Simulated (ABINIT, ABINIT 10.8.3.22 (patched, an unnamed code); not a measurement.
# How the form of the self-energy moves the gap of InP (F-43m)

Aim: compare treatments of exchange, screening and correlation for the gap of InP (F-43m).

Program: ABINIT 10.8.3.22 (patched build). Level of theory: PBE and many-body steps on it, plane waves. Results are calculated unless marked as measured.

The database entry behind the starting cell differs from later determinations by our own check (0.1 to 0.3 % short, probably kX units), so it need not match the best structure at ambient conditions.

### Step 1. The starting structure

Symmetry: F-43m, No. 216, cubic system. The conventional cell has a = 5.861 Å, b = 5.861 Å, c = 5.861 Å, α = 90.00°, β = 90.00°, γ = 90.00°. Nearest to In lie 4 P at 2.54 Å. Nearest to P lie 4 In at 2.54 Å. Farther neighbours are not listed.

The cell and positions come from the Crystallography Open Database and are kept as given unless a step says otherwise.

### Step 2. Empty states on the mesh, 4×4×4 mesh, 98 bands

This step: ABINIT 10.8.3.22 (patched build); DFT, PBE, plane waves, norm-conserving pseudopotentials.

The sums over transitions need many empty states on a uniform mesh; this step solves for them.

run.abi reads:

```
acell 3*1.0 Angstrom
rprim 
  0.000000000000 2.930500000000 2.930500000000
  2.930500000000 -0.000000000000 2.930500000000
  2.930500000000 2.930500000000 0.000000000000
ntypat 2
znucl 49 15
natom 2
typat 1 2
xred 
  0.000000000000 0.000000000000 0.000000000000
  0.250000000000 0.250000000000 0.250000000000
pp_dirpath "pseudos"
pseudos "In.upf, P.upf"
ecut 31
ngkpt 4 4 4
nshiftk 1
shiftk 0 0 0
kptopt 1
chksymbreak 0
iscf -2
irdden 1
istwfk *1
nband 98
nbdbuf 8
tolwfr 1e-09
nstep 60
prtvol 0
indata_prefix "in"
outdata_prefix "out"
tmpdata_prefix "tmp"
```

Launch:

```sh
abinit run.abi > log
```

Numbers of over 12 decimals in the logs are rounded to 6 here.

Output:

```text
.Version 10.8.3.22 of ABINIT. v10.8.2 released Aug 2026.

 Symmetries : space group F-4 3 m (#216); Bravais cF (face-center cubic)
[... echo of the input left out ...]
== DATASET  1 ==================================================================
-   mpi_nproc: 1, omp_nthreads: -1 (-1 if OMP is not activated)

--- !DatasetInfo
iteration_state: {dtset: 1, }
dimensions: {natom: 2, nkpt: 8, mband: 98, nsppol: 1, nspinor: 1, nspden: 1, mpw: 2826, }
cutoff_energies: {ecut:  31.0, pawecutdg:  -1.0, }
[...]
2.73536    2.73536    2.74328    2.75533    2.75533    2.75533    2.81355    2.81355
   2.83581    2.83581    2.83581    2.98832    2.98898    2.98964    2.99969    3.00005
   3.00195    3.00427
 prteigrs : prtvol=0 or 1, do not print more k-points.

== END DATASET(S) ==============================================================
================================================================================

 -outvars: echo values of variables after computation  --------
            nband          98
             nkpt           8
          spgroup         216
 [... the other variables as echoed above ...]

 Calculation completed.
```

The job ended after 58 s (1 MPI rank of Intel Xeon Platinum 8375C at 2.90GHz (Ice Lake), shared host; peak memory 0.09 GiB).

This step gave:

```
gap                                                           : 0.7094 eV
k of the valence top                                          : 0, 0, 0
k of the conduction bottom                                    : 0, 0, 0
least direct gap                                              : 0.7094 eV
k points computed                                             : 8
lowest point of the top converged band, above the valence top : 68.9618 eV
```

On this mesh the gap is 0.709 eV.

The density comes from a self-consistent run that is not shown.

### Step 3. Screening, 4×4×4 mesh, 42 bands, screening to 114.3 eV

The RPA dielectric matrix is built and inverted for each q.

This step: RPA screening on PBE, plane waves, norm-conserving pseudopotentials.

Edit run.abi of step 2 so:

```diff
@@ -20,10 +20,11 @@
 chksymbreak 0
-iscf -2
-irdden 1
 istwfk *1
-nband 98
-nbdbuf 8
-tolwfr 1e-09
-nstep 60
-prtvol 0
+occopt 1
+irdwfk 1
+optdriver 3
+nband 42
+ecuteps 4.2
+inclvkb 2
+awtr 1
+symchi 1
 indata_prefix "in"
```

Launch:

```sh
abinit run.abi > log
```

Output:

```text
.Version 10.8.3.22 of ABINIT. v10.8.2 released Aug 2026.

 Symmetries : space group F-4 3 m (#216); Bravais cF (face-center cubic)
[... echo of the input left out ...]
== DATASET  1 ==================================================================
-   mpi_nproc: 1, omp_nthreads: -1 (-1 if OMP is not activated)

--- !DatasetInfo
iteration_state: {dtset: 1, }
dimensions: {natom: 2, nkpt: 8, mband: 42, nsppol: 1, nspinor: 1, nspden: 1, mpw: 2826, }
cutoff_energies: {ecut:  31.0, pawecutdg:  -1.0, }
electrons: {nelect:   1.80000000E+01, charge:   0.00000000E+00, occopt:   1.00000000E+00, tsmear:   1.00000000E-02, }

 SCREENING: Calculation of the susceptibility and dielectric matrices

 Based on a program developped by R.W. Godby, V. Olevano, G. Onida, and L. Reining.
 Incorporated in ABINIT by V. Olevano, G.-M. Rignanese, and M. Torrent.
.Using double precision arithmetic ; gwpc =  8

[... cell and pseudopotentials left out ...]
--------------------------------------------------------------------------------

 ==== K-mesh for the wavefunctions ====
 Number of points in the irreducible wedge :     8
[... list of points left out ...]
 Together with 24 symmetry operations and time-reversal symmetry
 yields    64 points in the full Brillouin Zone.

 ==== Q-mesh for the screening function ====
 Number of points in the irreducible wedge :     8
[... list of points left out ...]
 Together with 24 symmetry operations and time-reversal symmetry
 yields    64 points in the full Brillouin Zone.

 setmesh: FFT mesh size selected  =    27x   27x   27
          total number of points  =        19683

 vcoul_init : cutoff-mode = AUXILIARY_FUNCTION
 q-points for optical limit:   1
     1)      0.000010    0.000020    0.000030

- screening: taking advantage of time-reversal symmetry
- Maximum band index for partially occupied states nbvw = 9
- Remaining bands to be divided among processors   nbcw = 33
- Number of bands treated by each node ~33

 Number of electrons calculated from density =   18.0000; Expected =   18.0000
 average of density, n =  0.052993
 r_s =    1.6516
 omega_plasma =   22.2058 [eV]

 calculating chi0 at frequencies [eV] :
  1    0.000000E+00    0.000000E+00
  2    0.000000E+00    2.220578E+01

--------------------------------------------------------------------------------
  q-point number  1        q = ( 0.000000, 0.000000, 0.000000) [r.l.u.]
--------------------------------------------------------------------------------
[... chi0 elements left out ...]
 For q-point:  0.000010 0.000020 0.000030
  dielectric constant =  42.9793
  dielectric constant without local fields =  45.5240

  Average fulfillment of the sum rule on Im[epsilon] for q-point    1 :     46.16  [%]
[... wings left out ...]
  q-point number  2        q = ( 0.250000, 0.000000, 0.000000) [r.l.u.]
--------------------------------------------------------------------------------
[... chi0 elements left out ...]
  Average fulfillment of the sum rule on Im[epsilon] for q-point    2 :     67.30  [%]

 [... 6 further q-points ...]
```

It took 16 s on 1 MPI rank; peak memory 0.18 GiB.

This step gave:

| Item | Value |
| --- | --- |
| ε∞ with local fields, on this mesh, along the program's q direction | 42.98 |
| the same without local fields | 45.52 |
| plasma frequency | 22.21 eV |
| plane waves in the screening matrix | 137 |

Local fields lower ε∞ by 6 %. On a Γ-centred mesh this coarse the value itself is usually too large, while a short band sum pulls it down.

### Step 4. G0W0, Godby-Needs plasmon pole

The self-energy is evaluated for the states that the input lists, and the levels follow from it, in one-shot runs by the linearised quasiparticle equation.

This step: G0W0 on PBE, plane waves, norm-conserving pseudopotentials.

Edit run.abi of step 3 so:

```diff
@@ -23,8 +23,15 @@
 irdwfk 1
-optdriver 3
+optdriver 4
 nband 42
+gwcalctyp 0
+ecutsigx 31
+symsigma 1
+nkptgw 1
+kptgw 
+  0.0000000000 0.0000000000 0.0000000000
+bdgw 
+  7 13
 ecuteps 4.2
-inclvkb 2
-awtr 1
-symchi 1
+irdscr 1
+ppmodel 1
 indata_prefix "in"
```

Launch:

```sh
abinit run.abi > log
```

Output:

```text
.Version 10.8.3.22 of ABINIT. v10.8.2 released Aug 2026.

 Symmetries : space group F-4 3 m (#216); Bravais cF (face-center cubic)
[... echo of the input left out ...]
== DATASET  1 ==================================================================
-   mpi_nproc: 1, omp_nthreads: -1 (-1 if OMP is not activated)

--- !DatasetInfo
iteration_state: {dtset: 1, }
dimensions: {natom: 2, nkpt: 8, mband: 42, nsppol: 1, nspinor: 1, nspden: 1, mpw: 2826, }
cutoff_energies: {ecut:  31.0, pawecutdg:  -1.0, }
electrons: {nelect:   1.80000000E+01, charge:   0.00000000E+00, occopt:   1.00000000E+00, tsmear:   1.00000000E-02, }

 SIGMA: Calculation of the GW corrections

 Based on a program developped by R.W. Godby, V. Olevano, G. Onida, and L. Reining.
 Incorporated in ABINIT by V. Olevano, G.-M. Rignanese, and M. Torrent.
.Using double precision arithmetic ; gwpc =  8

[... cell and pseudopotentials left out ...]
--------------------------------------------------------------------------------

 ==== K-mesh for the wavefunctions ====
 Number of points in the irreducible wedge :     8
[... list of points left out ...]
 Together with 24 symmetry operations and time-reversal symmetry
 yields    64 points in the full Brillouin Zone.

 ==== Q-mesh for screening function ====
 Number of points in the irreducible wedge :     8
[... list of points left out ...]
 Together with 24 symmetry operations and time-reversal symmetry
 yields    64 points in the full Brillouin Zone.

 vcoul_init : cutoff-mode = AUXILIARY_FUNCTION
 q-points for optical limit:   1
     1)      0.000010    0.000020    0.000030
 setmesh: FFT mesh size selected  =    40x   40x   40
          total number of points  =        64000

 Number of electrons calculated from density =   18.0000; Expected =   18.0000
 average of density, n =  0.052993
 r_s =    1.6516
 omega_plasma =   22.2058 [eV]

 === KS Band Gaps ===
  >>>> For spin  1
   Minimum direct gap =   0.7094 [eV], located at k-point      :   0.0000  0.0000  0.0000
   Fundamental gap    =   0.7094 [eV], Top of valence bands at :   0.0000  0.0000  0.0000
                                       Bottom of conduction at :   0.0000  0.0000  0.0000
 SIGMA fundamental parameters:
 PLASMON POLE MODEL  1
 number of plane-waves for SigmaX                 2741
 number of plane-waves for SigmaC and W            137
 number of plane-waves for wavefunctions          2741
 number of bands                                    42
 number of independent spin polarizations            1
 number of spinorial components                      1
 number of k-points in IBZ                           8
 number of q-points in IBZ                           8
 number of symmetry operations                      24
 number of k-points in BZ                           64
 number of q-points in BZ                           64
 number of frequencies for dSigma/dE                 9
 frequency step for dSigma/dE [eV]                0.25
 number of omega for Sigma on real axis              0
 max omega for Sigma on real axis  [eV]           0.00
 zcut for avoiding poles [eV]                     0.10

 EPSILON^-1 parameters (SCR file):
 dimension of the eps^-1 matrix on file            137
 dimension of the eps^-1 matrix used               137
 number of plane-waves for wavefunctions          2741
 number of bands                                    42
 number of q-points in IBZ                           8
 number of frequencies                               2
 number of real frequencies                          1
 number of imag frequencies                          1

 matrix elements of self-energy operator (all in [eV])

 Perturbative Calculation

--- !SelfEnergy_ee
iteration_state: {dtset: 1, }
kpoint     : [   0.000,    0.000,    0.000, ]
spin       : 1
KS_gap     :    0.709
QP_gap     :    1.021
Delta_QP_KS:    0.312
data: !SigmaeeData |
     Band     E0 <VxcDFT>   SigX SigC(E0)      Z dSigC/dE  Sig(E)    E-E0       E
        7   4.474 -12.528 -14.199   1.736   0.773  -0.293 -12.478   0.050   4.524
        8   4.474 -12.528 -14.199   1.736   0.773  -0.293 -12.478   0.050   4.524
        9   4.474 -12.528 -14.199   1.736   0.773  -0.293 -12.478   0.050   4.524
       10   5.183 -11.291  -7.493  -3.337   0.787  -0.271 -10.929   0.362   5.545
       11   8.562 -10.216  -6.368  -3.571   0.792  -0.263  -9.996   0.219   8.781
       12   8.562 -10.216  -6.368  -3.571   0.792  -0.263  -9.996   0.219   8.781
       13   8.562 -10.216  -6.368  -3.571   0.792  -0.263  -9.996   0.219   8.781

== END DATASET(S) ==============================================================
================================================================================

 -outvars: echo values of variables after computation  --------
           etotal      0.0000000000E+00
            nband          42
             nkpt           8
          spgroup         216
 [... the other variables as echoed above ...]

 Calculation completed.
```

Elapsed: 4.4 s, on 1 MPI rank; peak memory 0.19 GiB.

Numbers from this step:

```
G0W0 gap on the points computed              : 1.021 eV
starting gap on the mesh                     : 0.7094 eV
k of the valence top                         : 0, 0, 0
k of the conduction bottom                   : 0, 0, 0
Z at the valence top                         : 0.773
Z at the conduction bottom                   : 0.787
least direct G0W0 gap on the computed points : 1.021 eV
```

The gap on the mesh goes from 0.71 eV to 1.02 eV, a correction of +0.31 eV.

### Step 5. G0W0, Engel-Farid plasmon pole

Edit run.abi of step 4 so:

```diff
@@ -35,3 +35,3 @@
 irdscr 1
-ppmodel 1
+ppmodel 4
 indata_prefix "in"
```

Launch:

```sh
abinit run.abi > log
```

Output:

```text
.Version 10.8.3.22 of ABINIT. v10.8.2 released Aug 2026.

 Symmetries : space group F-4 3 m (#216); Bravais cF (face-center cubic)
[... echo of the input left out ...]
== DATASET  1 ==================================================================
-   mpi_nproc: 1, omp_nthreads: -1 (-1 if OMP is not activated)

--- !DatasetInfo
iteration_state: {dtset: 1, }
dimensions: {natom: 2, nkpt: 8, mband: 42, nsppol: 1, nspinor: 1, nspden: 1, mpw: 2826, }
cutoff_energies: {ecut:  31.0, pawecutdg:  -1.0, }
electrons: {nelect:   1.80000000E+01, charge:   0.00000000E+00, occopt:   1.00000000E+00, tsmear:   1.00000000E-02, }

 SIGMA: Calculation of the GW corrections

 Based on a program developped by R.W. Godby, V. Olevano, G. Onida, and L. Reining.
 Incorporated in ABINIT by V. Olevano, G.-M. Rignanese, and M. Torrent.
.Using double precision arithmetic ; gwpc =  8

[... cell and pseudopotentials left out ...]
--------------------------------------------------------------------------------

 ==== K-mesh for the wavefunctions ====
 Number of points in the irreducible wedge :     8
[... list of points left out ...]
 Together with 24 symmetry operations and time-reversal symmetry
 yields    64 points in the full Brillouin Zone.

 ==== Q-mesh for screening function ====
 Number of points in the irreducible wedge :     8
[... list of points left out ...]
 Together with 24 symmetry operations and time-reversal symmetry
 yields    64 points in the full Brillouin Zone.

 vcoul_init : cutoff-mode = AUXILIARY_FUNCTION
 q-points for optical limit:   1
     1)      0.000010    0.000020    0.000030
 setmesh: FFT mesh size selected  =    40x   40x   40
          total number of points  =        64000

 Number of electrons calculated from density =   18.0000; Expected =   18.0000
[...]
number of q-points in BZ                           64
 number of frequencies for dSigma/dE                 9
 frequency step for dSigma/dE [eV]                0.25
 number of omega for Sigma on real axis              0
 max omega for Sigma on real axis  [eV]           0.00
 zcut for avoiding poles [eV]                     0.10

 EPSILON^-1 parameters (SCR file):
 dimension of the eps^-1 matrix on file            137
 dimension of the eps^-1 matrix used               137
 number of plane-waves for wavefunctions          2741
 number of bands                                    42
 number of q-points in IBZ                           8
 number of frequencies                               2
 number of real frequencies                          1
 number of imag frequencies                          1

 matrix elements of self-energy operator (all in [eV])

 Perturbative Calculation

--- !SelfEnergy_ee
iteration_state: {dtset: 1, }
kpoint     : [   0.000,    0.000,    0.000, ]
spin       : 1
KS_gap     :    0.709
QP_gap     :    0.964
Delta_QP_KS:    0.255
data: !SigmaeeData |
     Band     E0 <VxcDFT>   SigX SigC(E0)      Z dSigC/dE  Sig(E)    E-E0       E
        7   4.474 -12.528 -14.199   1.609   0.785  -0.275 -12.577  -0.048   4.425
        8   4.474 -12.528 -14.199   1.609   0.785  -0.275 -12.577  -0.048   4.425
        9   4.474 -12.528 -14.199   1.609   0.785  -0.275 -12.577  -0.048   4.425
       10   5.183 -11.291  -7.493  -3.539   0.799  -0.251 -11.084   0.206   5.389
       11   8.562 -10.216  -6.368  -3.615   0.803  -0.245 -10.029   0.187   8.748
       12   8.562 -10.216  -6.368  -3.615   0.803  -0.245 -10.029   0.187   8.748
       13   8.562 -10.216  -6.368  -3.615   0.803  -0.245 -10.029   0.187   8.748

== END DATASET(S) ==============================================================
================================================================================

 -outvars: echo values of variables after computation  --------
           etotal      0.0000000000E+00
            nband          42
             nkpt           8
          spgroup         216
 [... the other variables as echoed above ...]

 Calculation completed.
```

Elapsed: 3.5 s, on 1 MPI rank; peak memory 0.19 GiB.

This step gave:

- G0W0 gap on the points computed: 0.9640 eV
- starting gap on the mesh: 0.7094 eV
- k of the valence top: 0, 0, 0
- k of the conduction bottom: 0, 0, 0
- Z at the valence top: 0.785
- Z at the conduction bottom: 0.799
- least direct G0W0 gap on the computed points: 0.9640 eV

Against G0W0 in ABINIT (4×4×4 mesh, 42 bands, screening to 114.3 eV, Godby-Needs plasmon pole), the gap moves by −0.057 eV.

### Step 6. G0W0, Hybertsen-Louie plasmon pole

Edit run.abi of step 5 so:

```diff
@@ -35,3 +35,3 @@
 irdscr 1
-ppmodel 4
+ppmodel 2
 indata_prefix "in"
```

Launch:

```sh
abinit run.abi > log
```

Output:

```text
.Version 10.8.3.22 of ABINIT. v10.8.2 released Aug 2026.

 Symmetries : space group F-4 3 m (#216); Bravais cF (face-center cubic)
[... echo of the input left out ...]
== DATASET  1 ==================================================================
-   mpi_nproc: 1, omp_nthreads: -1 (-1 if OMP is not activated)

--- !DatasetInfo
iteration_state: {dtset: 1, }
dimensions: {natom: 2, nkpt: 8, mband: 42, nsppol: 1, nspinor: 1, nspden: 1, mpw: 2826, }
cutoff_energies: {ecut:  31.0, pawecutdg:  -1.0, }
[...]
11   8.562 -10.216  -6.368  -3.706   0.837  -0.194 -10.098   0.118   8.680
       12   8.562 -10.216  -6.368  -3.706   0.837  -0.194 -10.098   0.118   8.680
       13   8.562 -10.216  -6.368  -3.706   0.837  -0.194 -10.098   0.118   8.680

== END DATASET(S) ==============================================================
================================================================================

 -outvars: echo values of variables after computation  --------
           etotal      0.0000000000E+00
            nband          42
             nkpt           8
          spgroup         216
 [... the other variables as echoed above ...]

 Calculation completed.
```

Run time: 4.9 s. Hardware: 1 MPI rank; peak memory 0.19 GiB.

This step gave:

| Item | Value |
| --- | --- |
| G0W0 gap on the points computed | 1.025 eV |
| starting gap on the mesh | 0.7094 eV |
| k of the valence top | 0, 0, 0 |
| k of the conduction bottom | 0, 0, 0 |
| least direct G0W0 gap on the computed points | 1.025 eV |

Against G0W0 in ABINIT (4×4×4 mesh, 42 bands, screening to 114.3 eV, Godby-Needs plasmon pole), the gap moves by +0.004 eV.

(Continued in part 2 of 2.)

[Paths, hosts, dates, memory and timing lines, banners, echoed tables and standing remarks are left out of the program output.]

[Logs are printed without paths, hosts, clocks, repeated set-up lines and the standing remarks that a program may print on its own settings, such as how far it seeks lower states.]

[Runs of the session that timed out or met a known fault of the program may be left out.]

[Hosts, paths, dates, database ids (printed as entryN), source tags and the programs' standing remarks are cut or masked in the printed files.]

[G0W0 gaps are taken among the corrected bands and points alone; a level outside them can change the order at an edge.]

[Where the unnamed code stands beside ABINIT at settings called matched, ABINIT's density can come from a denser mesh and the files from another edition; pairs whose starting gaps differed by over 0.03 eV were left out, so agreement reads better than it is.]
